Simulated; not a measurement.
## The complex C_Si-V_C (Si site 1) basal in SiC (P6_3mc) at charge +1

Wanted: the geometry of C_Si-V_C (Si site 1) basal at charge +1 in SiC (P6_3mc), and the states that it brings. We take a cell of 256 host atoms with 1 site emptied and 1 C put on a site of the host.

Program: an electronic-structure code. Level of theory: plane-wave PAW DFT, LDA; relaxation and single points of a defect supercell at fixed charge in a uniform background. Results are calculated unless marked as measured.

## (1) Starting point

The cell holds 255 atoms: 127 Si and 128 C. Cell: a = 12.234 Å, b = 12.234 Å, c = 20.024 Å, α = 90.0°, β = 90.0°, γ = 120.0°. It derives from SiC (space group P6_3mc). Nearest the centre at fractional (0.458, 0.417, 0.484): C163 at 0.94 Å, Si147 at 2.36 Å, C103 at 2.36 Å, Si84 at 2.36 Å, C167 at 2.36 Å, C172 at 2.36 Å, Si83 at 2.36 Å, C165 at 2.95 Å. The cell carries charge +1.

Known beforehand: the electronic dielectric constant, (7.04, 7.04, 7.36), and the static one, (10.31, 10.31, 11.01), computed on the host (DFPT, PBEsol, on the LDA cell), and a cell off the functional's own equilibrium shifts the ionic part.

The cell's shortest repeat is 12.2 Å.

The total moment is held at 1 μB.

## (2) Relaxing the atoms, LDA

Random displacements of about 0.05 Å break the site symmetry at the start, so that the relaxation can reach a distorted minimum if there is one. Forces are taken at the zone centre alone. The cell holds 1 electron fewer than the neutral one, with a uniform background that keeps it neutral on the whole. The electron count is odd, so at least one spin is unpaired; this run locks the moment at 1 μB.

Input file qp1_M1.relax_smeared/input.yaml:

```yaml
crystal:
  lattice:
    - [12.23371356, 1.1e-07, 0.0]
    - [-6.11685688, 10.59470667, 0.0]
    - [0.0, 0.0, 20.02417634]
  atoms:
    - { symbol: Si, position: [0.0, 0.0, 0.24992372] }
    - { symbol: Si, position: [0.08333333, 0.16666667, 0.12495311] }
    - { symbol: Si, position: [0.16666667, 0.08333333, 0.37495311] }
[... 4 atom lines left out ...]
    - { symbol: C, position: [0.16666667, 0.08333333, 0.46897192] }
[... 10 atom lines left out ...]
    - { symbol: Si, position: [0.16666667, 0.33333333, 0.37495311] }
    - { symbol: Si, position: [0.0, 0.25, 0.49992372] }
[... 3 atom lines left out ...]
    - { symbol: C, position: [0.16666667, 0.33333333, 0.46897192] }
[... 15 atom lines left out ...]
    - { symbol: C, position: [0.16666667, 0.58333333, 0.46897192] }
[... 26 atom lines left out ...]
    - { symbol: Si, position: [0.41666667, 0.08333333, 0.37495311] }
    - { symbol: Si, position: [0.25, 0.0, 0.49992372] }
[... 3 atom lines left out ...]
    - { symbol: C, position: [0.41666667, 0.08333333, 0.46897192] }
[... 1 atom line left out ...]
    - { symbol: Si, position: [0.33333333, 0.16666667, 0.62495311] }
[... 8 atom lines left out ...]
    - { symbol: Si, position: [0.41666667, 0.33333333, 0.37495311] }
    - { symbol: Si, position: [0.25, 0.25, 0.49992372] }
[... 1 atom line left out ...]
    - { symbol: C, position: [0.25, 0.25, 0.34365125] }
[... 2 atom lines left out ...]
    - { symbol: Si, position: [0.33333333, 0.41666667, 0.62495311] }
[... 2 atom lines left out ...]
    - { symbol: C, position: [0.25, 0.25, 0.59365125] }
[... 5 atom lines left out ...]
    - { symbol: Si, position: [0.41666667, 0.58333333, 0.37495311] }
    - { symbol: Si, position: [0.25, 0.5, 0.49992372] }
[... 1 atom line left out ...]
    - { symbol: C, position: [0.25, 0.5, 0.34365125] }
[... 1 atom line left out ...]
    - { symbol: C, position: [0.41666667, 0.58333333, 0.46897192] }
[... 4 atom lines left out ...]
    - { symbol: C, position: [0.25, 0.5, 0.59365125] }
[... 37 atom lines left out ...]
    - { symbol: Si, position: [0.66666667, 0.33333333, 0.37495311] }
    - { symbol: Si, position: [0.5, 0.25, 0.49992372] }
[... 1 atom line left out ...]
    - { symbol: C, position: [0.5, 0.25, 0.34365125] }
[... 1 atom line left out ...]
    - { symbol: C, position: [0.66666667, 0.33333333, 0.46897192] }
[... 1 atom line left out ...]
    - { symbol: Si, position: [0.58333333, 0.41666667, 0.62495311] }
[... 2 atom lines left out ...]
    - { symbol: C, position: [0.5, 0.25, 0.59365125] }
[... 3 atom lines left out ...]
    - { symbol: Si, position: [0.5, 0.5, 0.24992372] }
[... 1 atom line left out ...]
    - { symbol: Si, position: [0.66666667, 0.58333333, 0.37495311] }
    - { symbol: C, position: [0.5, 0.5, 0.49992372] }
[... 1 atom line left out ...]
    - { symbol: C, position: [0.5, 0.5, 0.34365125] }
[... 1 atom line left out ...]
    - { symbol: C, position: [0.66666667, 0.58333333, 0.46897192] }
[... 1 atom line left out ...]
    - { symbol: Si, position: [0.58333333, 0.66666667, 0.62495311] }
[... 2 atom lines left out ...]
    - { symbol: C, position: [0.5, 0.5, 0.59365125] }
[... 6 atom lines left out ...]
    - { symbol: Si, position: [0.5, 0.75, 0.49992372] }
[... 1 atom line left out ...]
    - { symbol: C, position: [0.5, 0.75, 0.34365125] }
[... 1 atom line left out ...]
    - { symbol: C, position: [0.66666667, 0.83333333, 0.46897192] }
[... 4 atom lines left out ...]
    - { symbol: C, position: [0.5, 0.75, 0.59365125] }
[... 22 atom lines left out ...]
    - { symbol: Si, position: [0.75, 0.25, 0.49992372] }
[... 15 atom lines left out ...]
    - { symbol: Si, position: [0.75, 0.5, 0.49992372] }
[... 1 atom line left out ...]
    - { symbol: C, position: [0.75, 0.5, 0.34365125] }
[... 1 atom line left out ...]
    - { symbol: C, position: [0.91666667, 0.58333333, 0.46897192] }
[... 4 atom lines left out ...]
    - { symbol: C, position: [0.75, 0.5, 0.59365125] }
[... 6 atom lines left out ...]
    - { symbol: Si, position: [0.75, 0.75, 0.49992372] }
[... 1 atom line left out ...]
    - { symbol: C, position: [0.75, 0.75, 0.34365125] }
[... 6 atom lines left out ...]
    - { symbol: C, position: [0.75, 0.75, 0.59365125] }
[... 2 atom lines left out ...]
    - { symbol: C, position: [0.91666667, 0.83333333, 0.96897192] }
  host:
    repeats: [4, 4, 2]
    atoms:
      - { symbol: Si, position: [0.0, 0.0, 0.49984744] }
      - { symbol: Si, position: [0.33333333, 0.66666667, 0.24990622] }
      # ... 6 more atoms of the perfect host
total_charge: 1
basis:
  ecutwfc: 420
  xc_grid: 2
hamiltonian:
  xc: lda
kpoints:
  mp_grid: { grid: [1, 1, 1] }
magnetization:
  spin_polarized: true
  initial_magnetization: 1
  spin_locking: { lock_magnetization: hard }
scf:
  occupations: { method: fermi_dirac, width: 0.01 }
  max_iter: 100
output:
  forces: true
  charged_corrections:
    epsilon: [7.04, 7.04, 7.36]
    static_epsilon: [10.31, 10.31, 11.01]
    defect_position: [0.458333, 0.416667, 0.484448]
relax:
  f_tol: 0.01
  max_steps: 80
  random_displacement: { amplitude: 0.05, seed: 2701 }
checkpoint:
  write: "../qp1_M1.relax_smeared.run"
  compress: false
  write_wavefunctions: true
  write_every: 100000
```

Launch:

```
dft run input.yaml --threads 12 --pin off --max-ram 56524MiB --backend cuda --events-out ev --progress --plain --runs-dir out
```

Numbers of over 12 decimals in the logs are rounded to 6 here.

The program printed:

```text
[... repeated set-up lines and file paths are left out, and long positions are rounded to six places ...]
Engine: dft, aarch64-unknown-linux-gnu
Pseudopotentials: kind: paw
Pseudopotential: Si, paw, valence charge 4, recommended cutoff 420 eV (normal), Si.paw
Pseudopotential: C, paw, valence charge 4, recommended cutoff 420 eV (normal), C.paw
Functional definition: SPW92
  exchange = slater_x
  correlation = pw_c
[...]
Crystal: 255 atoms, lattice volume = 2595.386 Å³
Basis set: ecut = 420 eV, 50773 PW (Γ), exchange–correlation on 180×180×270 points (8 copies of the dense FFT grid, shifted against one another)
Bands: 765, of which v1, the nominal top of the filled ones, is band 510 counted from 1 (509 counted from 0)
Symmetry: 1 space group operations
k-points: 1
Non-local potential: Si, projectors of the file, l = 0: 2, l = 1: 2, l = 2: 2
Non-local potential: C, projectors of the file, l = 0: 2, l = 1: 2, l = 2: 1
PAW form: soft (Blöchl's): semilocal exchange-correlation on the pseudo side does not see the compensation charge
PAW frozen core: Si, regenerated for the run's functional, and the local potential with it (the file was generated under x = pbe(κ = 0.804, μ = 0.219515), c = pbe(β = 0.066725))
PAW frozen core: C, regenerated for the run's functional, and the local potential with it (the file was generated under x = pbe(κ = 0.804, μ = 0.219515), c = pbe(β = 0.066725))
PAW one-centre angular grid: Si, 110 points (default); XC on 64 Gauss nodes
PAW one-centre angular grid: C, 110 points (default); XC on 64 Gauss nodes
Initial density: superposition of atomic densities (chi_scale 0.1, normalization cell)
Starting moments: Σ|m| = 1 μB on 255 of 255 sites
Initial wavefunctions: pseudopotential atomic-orbital guess
[...]
Functional: x = slater, c = lda
SCF iter   1: F=—  HF=-108707.058708 eV  |F-HF|=—  |Δ(HF+E_count)|=         —  Δρ=7.90e-2 (↑7.88e-2 ↓7.90e-2)  dr2=7.84e2  dr2_m=1.63e-1  M=1.000 μB ∫|m|=1.024 μB  β_m=0.30  ethr=3.10e-3  ⟨swp⟩=5.0  Hψ=6300  notcnv=0  defer=454
preconditioner: auto → Resta (q_TF=auto, 2.335 Å⁻¹)  ε∞=4.2  [insulator: Δε(μ)=0.710 eV  Ē_g=12.934 eV  σ=0.010 eV  W_gap=1.00  n_scr=548 (ndim 8)  ℏωp=23.3 eV  f_vac=0.000  D(μ)=0.00/eV (n_scr^D=0)  ε∞_Penn≈4.2]
spin=Collinear: Resta preconditioning applied to the charge; magnetization (m = ρ↑ − ρ↓) channel mixes plain (no charge-response kernel on spin).
SCF iter   2: F=—  HF=-108533.867326 eV  |F-HF|=—  |Δ(HF+E_count)|=    1.73e2  Δρ=4.32e-2 (↑4.31e-2 ↓4.32e-2)  dr2=2.32e2  dr2_m=1.03e-1  M=1.000 μB ∫|m|=1.025 μB  β_m=0.47  ethr=3.10e-3  ⟨swp⟩=3.0  Hψ=2785  notcnv=0  defer=502
[...]
SCF iter  10: F=-108459.397774 eV  HF=-108459.397774 eV  |F-HF|=2.58e-7  |Δ(HF+E_count)|=   1.18e-7  Δρ=1.57e-6 (↑1.57e-6 ↓1.53e-6)  dr2=3.85e-7  dr2_m=9.63e-9  M=1.000 μB ∫|m|=1.084 μB  ethr=2.45e-10  ⟨swp⟩=3.0  Hψ=3216  notcnv=0
SCF 1 converged in 10 iterations: F = -108459.397774 eV  dr2 = 3.85e-7
  greatest PAW one-centre occupation: 0.672 electrons in one spin orbital (limit 2), on the C atom at site 162 (counted from 0), in its partial waves of l = 0
relax step   1: F+E_penalty+E_count = -108459.39777407 eV  Δ(F+E_penalty+E_count) = +0.000e0 eV  max|allowed force component| = 3.451e0 eV/Å  Δτ_max = 0.0000 Å  (10 SCF iters, dr2 threshold 2.50e-6 eV, accepted)
[...]
Starting moments: Σ|m| = 1 μB on 255 of 255 sites; this step starts from the density that it was given
[...]
iter 1 solved again at ethr=1.82e-4 eV; its pass at ethr=3.10e-3 eV (dr2=1.86e0 eV) is discarded
SCF iter   1: F=—  HF=-108466.558170 eV  |F-HF|=—  |Δ(HF+E_count)|=         —  Δρ=4.15e-3 (↑4.15e-3 ↓3.70e-3)  dr2=1.86e0  dr2_m=5.48e-2  M=1.000 μB ∫|m|=1.088 μB  β_m=0.30  ethr=1.82e-4  ⟨swp⟩=1.5  Hψ=7344  notcnv=0  defer=423
[...]
SCF 2 converged in 6 iterations: F = -108465.999527 eV  dr2 = 9.69e-6
[...]
SCF 3 converged in 7 iterations: F = -108469.425062 eV  dr2 = 8.75e-7
[...]
SCF 4 converged in 6 iterations: F = -108469.565181 eV  dr2 = 4.26e-6
[...]
SCF 5 converged in 6 iterations: F = -108469.589691 eV  dr2 = 5.95e-7
[...]
SCF 6 converged in 6 iterations: F = -108469.600150 eV  dr2 = 1.22e-7
[...]
SCF 7 converged in 6 iterations: F = -108469.600347 eV  dr2 = 1.72e-9
[...]
SCF converged after 6 iterations
[...]
- { symbol: C, position: [0.833122, 0.166256, 0.219244] }
    - { symbol: C, position: [0.917580, 0.084164, 0.468926] }
    - { symbol: Si, position: [0.750867, 0.001749, 0.750139] }
    - { symbol: Si, position: [0.834290, 0.168604, 0.624971] }
    - { symbol: Si, position: [0.917185, 0.084285, 0.874939] }
    - { symbol: Si, position: [0.750158, 0.000329, 0.999953] }
    - { symbol: C, position: [0.751089, 0.002199, 0.593743] }
    - { symbol: C, position: [0.750538, 0.001093, 0.843780] }
    - { symbol: C, position: [0.834165, 0.168346, 0.718849] }
    - { symbol: C, position: [0.916867, 0.083770, 0.969078] }
    - { symbol: Si, position: [0.749748, 0.249596, 0.249862] }
    - { symbol: Si, position: [0.833172, 0.416673, 0.125169] }
    - { symbol: Si, position: [0.916571, 0.333148, 0.374703] }
    - { symbol: Si, position: [0.749228, 0.250231, 0.500092] }
    - { symbol: C, position: [0.749991, 0.250049, 0.093884] }
    - { symbol: C, position: [0.749571, 0.249654, 0.343888] }
    - { symbol: C, position: [0.832861, 0.416584, 0.219731] }
    - { symbol: C, position: [0.916923, 0.333868, 0.468869] }
    - { symbol: Si, position: [0.750499, 0.251506, 0.749664] }
    - { symbol: Si, position: [0.833910, 0.418155, 0.624915] }
    - { symbol: Si, position: [0.916997, 0.334010, 0.874754] }
    - { symbol: Si, position: [0.750135, 0.250381, 0.999863] }
    - { symbol: C, position: [0.750394, 0.251713, 0.593394] }
    - { symbol: C, position: [0.750246, 0.250841, 0.843423] }
    - { symbol: C, position: [0.833809, 0.418059, 0.718767] }
    - { symbol: C, position: [0.916771, 0.333556, 0.968957] }
    - { symbol: Si, position: [0.749137, 0.499830, 0.250618] }
    - { symbol: Si, position: [0.832996, 0.666309, 0.125054] }
    - { symbol: Si, position: [0.915413, 0.582579, 0.375221] }
    - { symbol: Si, position: [0.744235, 0.500298, 0.501057] }
    - { symbol: C, position: [0.749754, 0.499769, 0.093860] }
    - { symbol: C, position: [0.747896, 0.499884, 0.345357] }
    - { symbol: C, position: [0.832628, 0.665907, 0.219438] }
    - { symbol: C, position: [0.912637, 0.582306, 0.469299] }
    - { symbol: Si, position: [0.749921, 0.501267, 0.749108] }
    - { symbol: Si, position: [0.834225, 0.668576, 0.625216] }
    - { symbol: Si, position: [0.916755, 0.583902, 0.874683] }
    - { symbol: Si, position: [0.750010, 0.500198, 0.999841] }
    - { symbol: C, position: [0.750629, 0.501613, 0.593832] }
    - { symbol: C, position: [0.749897, 0.500690, 0.843062] }
    - { symbol: C, position: [0.834004, 0.668174, 0.718982] }
    - { symbol: C, position: [0.916607, 0.583460, 0.968904] }
    - { symbol: Si, position: [0.748957, 0.748407, 0.250669] }
    - { symbol: Si, position: [0.832898, 0.916069, 0.125041] }
    - { symbol: Si, position: [0.915079, 0.831385, 0.374977] }
    - { symbol: Si, position: [0.748771, 0.751866, 0.501363] }
    - { symbol: C, position: [0.749591, 0.749534, 0.093948] }
    - { symbol: C, position: [0.747684, 0.747280, 0.345103] }
    - { symbol: C, position: [0.832277, 0.915204, 0.219445] }
    - { symbol: C, position: [0.915220, 0.831833, 0.469154] }
    - { symbol: Si, position: [0.750930, 0.751671, 0.749897] }
    - { symbol: Si, position: [0.834813, 0.919389, 0.625418] }
    - { symbol: Si, position: [0.917138, 0.834290, 0.874871] }
    - { symbol: Si, position: [0.750002, 0.750193, 0.999930] }
    - { symbol: C, position: [0.751771, 0.753069, 0.594320] }
    - { symbol: C, position: [0.750451, 0.751061, 0.843599] }
    - { symbol: C, position: [0.834406, 0.918678, 0.719178] }
    - { symbol: C, position: [0.916753, 0.833697, 0.969041] }
```

Elapsed: 15 s, on 1 × NVIDIA GB200 with 12 threads of Arm Neoverse V2, shared host; peak memory 3.4 GiB.

The steps of the relaxation:

```csv
step,energy less that of the first step (eV),largest force component (eV/Å)
1,0.0000,3.4510
2,-6.6018,2.2639
3,-10.0273,1.1173
4,-10.1674,0.7205
5,-10.1919,0.2140
6,-10.2024,0.0364
7,-10.2026,0.0090
```

The atoms that moved most (Å, from the sites as typed, ahead of the random displacement, the mean shift of all atoms taken out):

```csv
atom,dx,dy,dz,length
C163,0.000,0.467,0.188,0.504
C167,-0.203,-0.057,0.115,0.240
C103,0.203,-0.057,0.115,0.240
C172,0.000,0.088,-0.203,0.221
Si98,0.047,-0.029,0.062,0.083
Si162,-0.047,-0.029,0.062,0.083
Si89,0.026,0.041,-0.063,0.080
Si153,-0.026,0.041,-0.063,0.080
```

The largest force component ends at 0.0090 eV/Å, within the tolerance of 0.01 eV/Å. The energy fell by 10.20 eV, counted from the randomly displaced start.

The atoms nearest to the centre after the run:

```csv
atom,distance (Å)
C163,1.442
C167,2.175
C103,2.175
C172,2.210
Si147,2.395
Si84,2.396
Si83,2.412
C165,2.903
```

Among the atoms that came to bonding distance: C103–C163 1.54 Å (from 1.87); C167–C163 1.54 Å (from 1.87); C172–C163 1.53 Å (from 1.88).

(Continued in part 2 of 2.)

[Logs are printed without paths, hosts, clocks, repeated set-up lines and the standing remarks that a program may print on its own settings, such as how far it seeks lower states.]

[Hosts, paths, dates, database ids (printed as entryN), source tags and the programs' standing remarks are cut or masked in the printed files.]

[A defect's name tells the site on which it was built; relaxed atoms can leave that site.]

[For some hosts the program warned that the k-mesh of the response run may be too coarse for force constants and the static dielectric constant; such warnings are not shown here.]
